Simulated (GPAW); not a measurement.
```json
{"subject": "Cu2O (Pn-3m): G0W0 with GPAW, start to end", "lattice_ang": [[4.26, 0.0, 0.0], [0.0, 4.26, 0.0], [0.0, 0.0, 4.26]], "atoms": [["Cu", 0.25, 0.25, 0.25], ["Cu", 0.25, 0.75, 0.75], ["Cu", 0.75, 0.75, 0.25], ["Cu", 0.75, 0.25, 0.75], ["O", 0.0, 0.0, 0.0], ["O", 0.5, 0.5, 0.5]], "method": "DFT, PBE, plane waves, PAW (and 1 further level or step)", "program": "GPAW 26.7.0", "settings_of_one_run": "cutoff 600 eV, GPAW PAW setups 1.2.1 data release, 4×4×4 k-mesh, nbands 112", "cost": "4 runs, 88 s in all on 4 MPI ranks of Arm Neoverse V2, shared host (the runs of this entry)", "notes": "The database entry behind the starting cell differs from later determinations by our own check (0.1 to 0.3 % short, probably kX units). The cell and positions come from the Crystallography Open Database and are kept as given unless a step says otherwise. Limits: no spin polarisation. Bands and cutoff are finite, so the gap is not at the basis limit. The miss can reach some tenths of an eV and take either sign; the mesh is an error of its own. The 4×4×4 mesh is coarse for this cell, which bears on the long-range parts of exchange and screening.", "results": {"pbe_gap": "0.54 eV, direct", "g0w0_gap_on_the_mesh": "1.51 eV", "gw_settings": "4×4×4 mesh, 102 bands, screening to 70 eV, Godby-Needs plasmon pole", "known_limits": "not at the basis limit; d shell near the gap, gap tends to lie low; coarse k mesh"}}
```

[Paths, hosts, dates, memory and timing lines, banners, echoed tables and standing remarks are left out of the program output.]

[Logs are printed without paths, hosts, clocks, repeated set-up lines and the standing remarks that a program may print on its own settings, such as how far it seeks lower states.]

[Runs of the session that timed out or met a known fault of the program may be left out.]

[Hosts, paths, dates, database ids (printed as entryN), source tags and the programs' standing remarks are cut or masked in the printed files.]
